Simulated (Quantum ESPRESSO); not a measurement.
# NdBRh3: parallel moments in the primitive cell, part 2 of 2

Does NdBRh3 keep a moment from a parallel start?

Quantum ESPRESSO 7.5; PBE with U = 3.6 eV on Nd f (atomic projectors); plane waves with SSSP 1.3 efficiency PBE potentials, no spin-orbit coupling.

So far: Set-up; Run 1 (ferro +).

**3. Run 2, typed as no spin polarisation**

pw.in reads:

```
&CONTROL
  calculation = 'scf'
  prefix = 'pwscf'
  outdir = './tmp'
  pseudo_dir = './pseudo'
  disk_io = 'nowf'
/
&SYSTEM
  ibrav = 0
  nat = 5
  ntyp = 3
  ecutwfc = 60
  ecutrho = 400
  nbnd = 44
  occupations = 'smearing'
  smearing = 'fd'
  degauss = 0.00734986
/
&ELECTRONS
  conv_thr = 1d-08
  electron_maxstep = 150
  mixing_beta = 0.3
/
ATOMIC_SPECIES
Nd    144.2420 Nd.paw.z_14.atompaw.wentzcovitch.v1.2.upf
B      10.8100 b_pbe_v1.4.uspp.F.UPF
Rh    102.9055 Rh_ONCV_PBE-1.0.oncvpsp.upf
CELL_PARAMETERS bohr
   7.9557469847    0.0000000000    0.0000000000
   0.0000000000    7.9557469847    0.0000000000
   0.0000000000    0.0000000000    7.9557469847
ATOMIC_POSITIONS crystal
Nd      0.0000000000    0.0000000000    0.0000000000
B       0.5000000000    0.5000000000    0.5000000000
Rh      0.0000000000    0.5000000000    0.5000000000
Rh      0.5000000000    0.0000000000    0.5000000000
Rh      0.5000000000    0.5000000000    0.0000000000
K_POINTS automatic
4 4 4 0 0 0
HUBBARD {atomic}
U Nd-4f 3.6000
```

The run is started by

```console
$ OMP_NUM_THREADS=1 mpirun -n 2 pw.x -nk 2 -in pw.in > pw.out
```

The log of the run:

```text
[banner, memory and clock lines left out]
Program PWSCF v.7.5 starts

     file Nd.paw.z_14.atompaw.wentzcovitch.v1.2.upf: wavefunction(s)  6S 0P 5D 0D 0F renormalized
     Message from routine setup:
     using ibrav=0 with symmetry is DISCOURAGED, use correct ibrav instead

     bravais-lattice index     =            0
     lattice parameter (alat)  =       7.9557  a.u.
     unit-cell volume          =     503.5503 (a.u.)^3
     number of atoms/cell      =            5
     number of atomic types    =            3
     number of electrons       =        68.00
     number of Kohn-Sham states=           44
     kinetic-energy cutoff     =      60.0000  Ry
     charge density cutoff     =     400.0000  Ry
     scf convergence threshold =      1.0E-08
     mixing beta               =       0.3000
     number of iterations used =            8  plain     mixing
     Exchange-correlation= PBE
                           (   1   4   3   4   0   0   0)
     Hubbard projectors: atomic
     Hubbard parameters of DFT+U (Dudarev formulation) in eV:
     U(Nd-4f) =  3.6000

     Internal variables: lda_plus_u =T, lda_plus_u_kind = 0

     Internal variables: orbital_resolved =F, hub_pot_fix =F, apply_U = F

     celldm(1)=   7.955747  celldm(2)=   0.000000  celldm(3)=   0.000000
     celldm(4)=   0.000000  celldm(5)=   0.000000  celldm(6)=   0.000000

     crystal axes: (cart. coord. in units of alat)
               a(1) = (   1.000000   0.000000   0.000000 )
               a(2) = (   0.000000   1.000000   0.000000 )
               a(3) = (   0.000000   0.000000   1.000000 )

     reciprocal axes: (cart. coord. in units 2 pi/alat)
               b(1) = (  1.000000  0.000000  0.000000 )
               b(2) = (  0.000000  1.000000  0.000000 )
               b(3) = (  0.000000  0.000000  1.000000 )

     PseudoPot. # 1 for Nd read from file:
     Nd.paw.z_14.atompaw.wentzcovitch.v1.2.upf
     Pseudo is Projector augmented-wave + core cor, Zval = 14.0

     PseudoPot. # 2 for B  read from file:
     b_pbe_v1.4.uspp.F.UPF
     Pseudo is Ultrasoft + core correction, Zval =  3.0

     PseudoPot. # 3 for Rh read from file:
     Rh_ONCV_PBE-1.0.oncvpsp.upf
     Pseudo is Norm-conserving, Zval = 17.0

     atomic species   valence    mass     pseudopotential
     Nd               14.00   144.24200     Nd( 1.00)
     B                 3.00    10.81000     B ( 1.00)
     Rh               17.00   102.90550     Rh( 1.00)

     48 Sym. Ops., with inversion, found

   Cartesian axes

     site n.     atom                  positions (alat units)
         1        Nd     tau(   1) = (   0.0000000   0.0000000   0.0000000  )
         2        B      tau(   2) = (   0.5000000   0.5000000   0.5000000  )
         3        Rh     tau(   3) = (   0.0000000   0.5000000   0.5000000  )
         4        Rh     tau(   4) = (   0.5000000   0.0000000   0.5000000  )
         5        Rh     tau(   5) = (   0.5000000   0.5000000   0.0000000  )

     number of k points=    10  Fermi-Dirac smearing, width (Ry)=  0.0073
                       cart. coord. in units 2pi/alat
        k(    1) = (   0.0000000   0.0000000   0.0000000), wk =   0.0312500
        k(    2) = (   0.0000000   0.0000000   0.2500000), wk =   0.1875000
        k(    3) = (   0.0000000   0.0000000  -0.5000000), wk =   0.0937500
        k(    4) = (   0.0000000   0.2500000   0.2500000), wk =   0.3750000
        k(    5) = (   0.0000000   0.2500000  -0.5000000), wk =   0.3750000
        [... 5 further k-points ...]

     Dense  grid:    68051 G-vectors     FFT dimensions: (  54,  54,  54)

     Smooth grid:    31463 G-vectors     FFT dimensions: (  40,  40,  40)

     Initial potential from superposition of free atoms

     starting charge      67.9922, renormalised to      68.0000

     STARTING HUBBARD OCCUPATIONS:

     =================== HUBBARD OCCUPATIONS ===================
     ------------------------ ATOM    1 ------------------------
     Tr[ns(  1)] =   3.00000
     [... lines left out ...]
     Number of occupied Hubbard levels =    3.0000

     Atomic wfc used for Hubbard projectors are NOT orthogonalized

     Starting wfcs are   66 randomized atomic wfcs
     Checking if some PAW data can be deallocated...

     Self-consistent Calculation

     iteration #  1     ecut=    60.00 Ry     beta= 0.30
     Davidson diagonalization with overlap
     ethr =  1.00E-02,  avg # of iterations =  2.3

     =================== HUBBARD OCCUPATIONS ===================
     ------------------------ ATOM    1 ------------------------
     Tr[ns(  1)] =   0.26479
     [... lines left out ...]
     Number of occupied Hubbard levels =    0.2648

     total energy              =   -1191.00385121 Ry
     estimated scf accuracy    <       6.99651241 Ry

     iteration #  2     ecut=    60.00 Ry     beta= 0.30
     Davidson diagonalization with overlap
     ethr =  1.00E-02,  avg # of iterations =  3.0

     total energy              =   -1190.90882958 Ry
     estimated scf accuracy    <     140.55982114 Ry

     [... further iterations left out ...]

     iteration # 22     ecut=    60.00 Ry     beta= 0.30
     Davidson diagonalization with overlap
     ethr =  4.15E-11,  avg # of iterations =  4.3

     total energy              =   -1194.38363270 Ry
     estimated scf accuracy    <       0.00000002 Ry

     iteration # 23     ecut=    60.00 Ry     beta= 0.30
     Davidson diagonalization with overlap
     ethr =  3.10E-11,  avg # of iterations =  1.5

     End of self-consistent calculation

     =================== HUBBARD OCCUPATIONS ===================
     ------------------------ ATOM    1 ------------------------
     Tr[ns(  1)] =   3.19735
     [... lines left out ...]
     Number of occupied Hubbard levels =    3.1974
     [... lines left out ...]
     the Fermi energy is    19.1329 ev

!    total energy              =   -1194.38363270 Ry
     estimated scf accuracy    <          5.1E-10 Ry
     smearing contrib. (-TS)   =      -0.04936019 Ry
     internal energy E=F+TS    =   -1194.33427251 Ry

     The total energy is F=E-TS. E is the sum of the following terms:
     one-electron contribution =    -203.58521500 Ry
     hartree contribution      =     147.75885741 Ry
     xc contribution           =     -82.94619576 Ry
     ewald contribution        =    -625.99199008 Ry
     Hubbard energy            =       0.32632274 Ry
     one-center paw contrib.   =    -429.89605183 Ry

     convergence has been achieved in  23 iterations
```

Wall time 61 s (2 MPI ranks of Intel Xeon Platinum 8375C at 2.90GHz (Ice Lake), shared host); peak memory 0.85 GiB.

Read from the output:

| Quantity | Value |
| --- | --- |
| smearing term TS | 0.6716 eV |
| final state | non-magnetic (no spin polarisation) |

**4. An input with a fault**

As a test, an input with a fault in it is run.

Edit pw.in of step 3 so:

```diff
@@ -13,3 +13,3 @@
   ecutrho = 400
-  nbnd = 44
+  nbnd = 46
   occupations = 'smearing'
@@ -17,2 +17,6 @@
   degauss = 0.00734986
+  nspin = 2
+  starting_magnetization(1) = 0.2143
+  starting_magnetization(2) = 0
+  starting_magnetization(3) = 0
 /
@@ -20,3 +24,3 @@
   conv_thr = 1d-08
-  electron_maxstep = 150
+  electron_maxstep = 2
   mixing_beta = 0.3
@@ -27,6 +31,6 @@
 Rh    102.9055 Rh_ONCV_PBE-1.0.oncvpsp.upf
-CELL_PARAMETERS bohr
-   7.9557469847    0.0000000000    0.0000000000
-   0.0000000000    7.9557469847    0.0000000000
-   0.0000000000    0.0000000000    7.9557469847
+CELL_PARAMETERS angstrom
+   4.2100000000    0.0000000000    0.0000000000
+   0.0000000000    4.2100000000    0.0000000000
+   0.0000000000    0.0000000000    4.2100000000
 ATOMIC_POSITIONS crystal
```

The log of the run:

```text
     [... lines left out ...]
Program PWSCF v.7.5 starts
     [... lines left out ...]
     number of atoms/cell      =            5
     [... lines left out ...]
     number of electrons       =        68.00
     number of Kohn-Sham states=           46
     kinetic-energy cutoff     =      60.0000  Ry
     charge density cutoff     =     400.0000  Ry
     scf convergence threshold =      1.0E-08
     [... lines left out ...]
     48 Sym. Ops., with inversion, found
     [... lines left out ...]
     number of k points=    10  Fermi-Dirac smearing, width (Ry)=  0.0073
     [... lines left out ...]
     iteration #  2     ecut=    60.00 Ry     beta= 0.30
     [... lines left out ...]
     estimated scf accuracy    <     128.24509001 Ry
     total magnetization       =     0.41 Bohr mag/cell
     absolute magnetization    =     0.62 Bohr mag/cell
     [... lines left out ...]
     convergence NOT achieved after   2 iterations: stopping
[key lines of the parts left out:]
total energy              =   -1190.84328162 Ry
```

Run time: 15 s. Hardware: 2 MPI ranks; peak memory 0.44 GiB.

No converged result was reached; the numbers in the log don't describe the system.

The fault put into the input: too few SCF iterations.

**5. The states side by side**

An order is kept where moments of 0.15 μB or more survive with the typed signs; meshes match where a doubled cell samples the same k points as the first cell.

Orders:

```
               start    final state  typed order kept  energy over the lowest (meV a seeded atom)  largest site moment (μB)  net moment (μB a cell of the first run)  mesh matched  CPU time (s)
             ferro +  ferromagnetic               yes                                           0                     3.179                                    2.947           yes         361.8
no spin polarisation   non-magnetic                 -                                        4193                         0                                        0           yes         119.9
```

**6. Occupations of the corrected shells in the lowest state**

Occupations of the Hubbard shells:

```
block  type  shell  spin  electrons                         occupation numbers
    1    Nd     4f    up      3.285  0.020 0.020 0.020 0.742 0.742 0.742 0.999
    1    Nd     4f  down     0.0852  0.009 0.011 0.011 0.011 0.014 0.014 0.014
```

**7. What came out**

```json
{
 "state found": "ferromagnetic (from ferro +)",
 "largest site moment": "3.18 μB",
 "state without moments (under the same U)": "4193 meV a seeded atom higher"
}
```

Under a U the spinless run pays the Hubbard penalty of a partly filled shell, so its energy overstates what forming the moments gains. No opposed start was run, so this says nothing of the order that the crystal takes. Open 4f shells have many stationary orbital fillings, so the state need not be the lowest, and spin-only moments miss the orbital part. Energies are free energies at an electronic temperature of 1160 K, which lowers moments and differences where the moments are itinerant. Degenerate orbitals of a corrected shell are partly filled. Whether a state of lower symmetry lies under this one was not tested; under a U it often does.

[Logs and program files are shortened in this print: banners, set-up blocks, solver, clock and traceback lines can be left out without a mark of their own.]

[Logs are printed without paths, hosts, clocks, repeated set-up lines and the standing remarks that a program may print on its own settings, such as how far it seeks lower states.]

[Hosts, paths, dates, database ids (printed as entryN), source tags and the programs' standing remarks are cut or masked in the printed files.]

[Where a cell is said to come from a database of computed structures, the database is the Materials Project.]
